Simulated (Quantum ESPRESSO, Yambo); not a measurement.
Related calculations, starting from AlN (F-43m).

```
Al N
1.0
     0.00000    2.18399    2.18399
     2.18399    0.00000    2.18399
     2.18399    2.18399    0.00000
Al N
1 1
Direct
  0.00000 0.00000 0.00000
  0.75000 0.75000 0.75000
```

The cell and positions are those that the Materials Project relaxed with its own functionals (PBE, PBE+U or r2SCAN), kept fixed. This is not the form that AlN usually takes at ambient conditions.

G0W0 on PBE (4×4×4 mesh, Godby-Needs plasmon pole) with the bands raised and the other setting held. Program: Yambo 5.3.0.

```csv
run,1000 / bands,G0W0 gap (eV)
"249 bands, screening to 210.9 eV",4.016,4.599
"179 bands, screening to 210.9 eV",5.587,4.578
"118 bands, screening to 210.9 eV",8.475,4.531
"34 bands, screening to 210.9 eV",29.41,4.296
"18 bands, screening to 210.9 eV",55.56,4.257
```

**Question.** Fit the values against 1000 / bands by a straight line and predict the withheld run, 66 bands, screening to 210.9 eV (1000 / bands = 15.15). How good is the prediction?

Least squares: the means are x = 20.61 and y = 4.452 eV; Σ(x − x̄)(y − ȳ) = -13.49 and Σ(x − x̄)² = 1947, so the slope is -0.006931.

G0W0: 4.595 −0.00693 x eV, with an r.m.s. residual of 0.051 eV. It predicts 4.490 eV; the run gave 4.430 eV, a miss of −0.060 eV, 18 % of the range of the series. The form is too simple for this series: the cheapest rung is not yet where the law holds.

With all rows in place the slope between neighbours lies between -0.01614 and -0.00149, so the series is no line and its intercept is not to be trusted; the two rows nearest to it give 4.651 eV.

Bands and cutoff are coupled, so one setting never gives the basis limit.

Limits: not at the basis limit; coarse k mesh.

Wall times in the study that this comes from, which may hold more runs than are used here (PBE, AlN, 2 atoms, cutoff 72 Ry), all on 4 MPI ranks of Arm Neoverse V1, shared host:

| program | run | k-mesh | bands | wall time |
| --- | --- | --- | --- | --- |
| Quantum ESPRESSO's pw.x | SCF | 8×8×8 | – | 2.5 s |
| Quantum ESPRESSO's pw.x | states at fixed density | 4×4×4 | 249 | 9.6 s |

Each time is that of one step. Some steps read the files of earlier runs, which need not all be listed here.

[Paths, hosts, dates, memory and timing lines, banners, echoed tables and standing remarks are left out of the program output.]

[Logs are printed without paths, hosts, clocks, repeated set-up lines and the standing remarks that a program may print on its own settings, such as how far it seeks lower states.]

[Runs of the session that timed out or met a known fault of the program may be left out.]

[Hosts, paths, dates, database ids (printed as entryN), source tags and the programs' standing remarks are cut or masked in the printed files.]

[This study's Quantum ESPRESSO runs used version 7.5.]
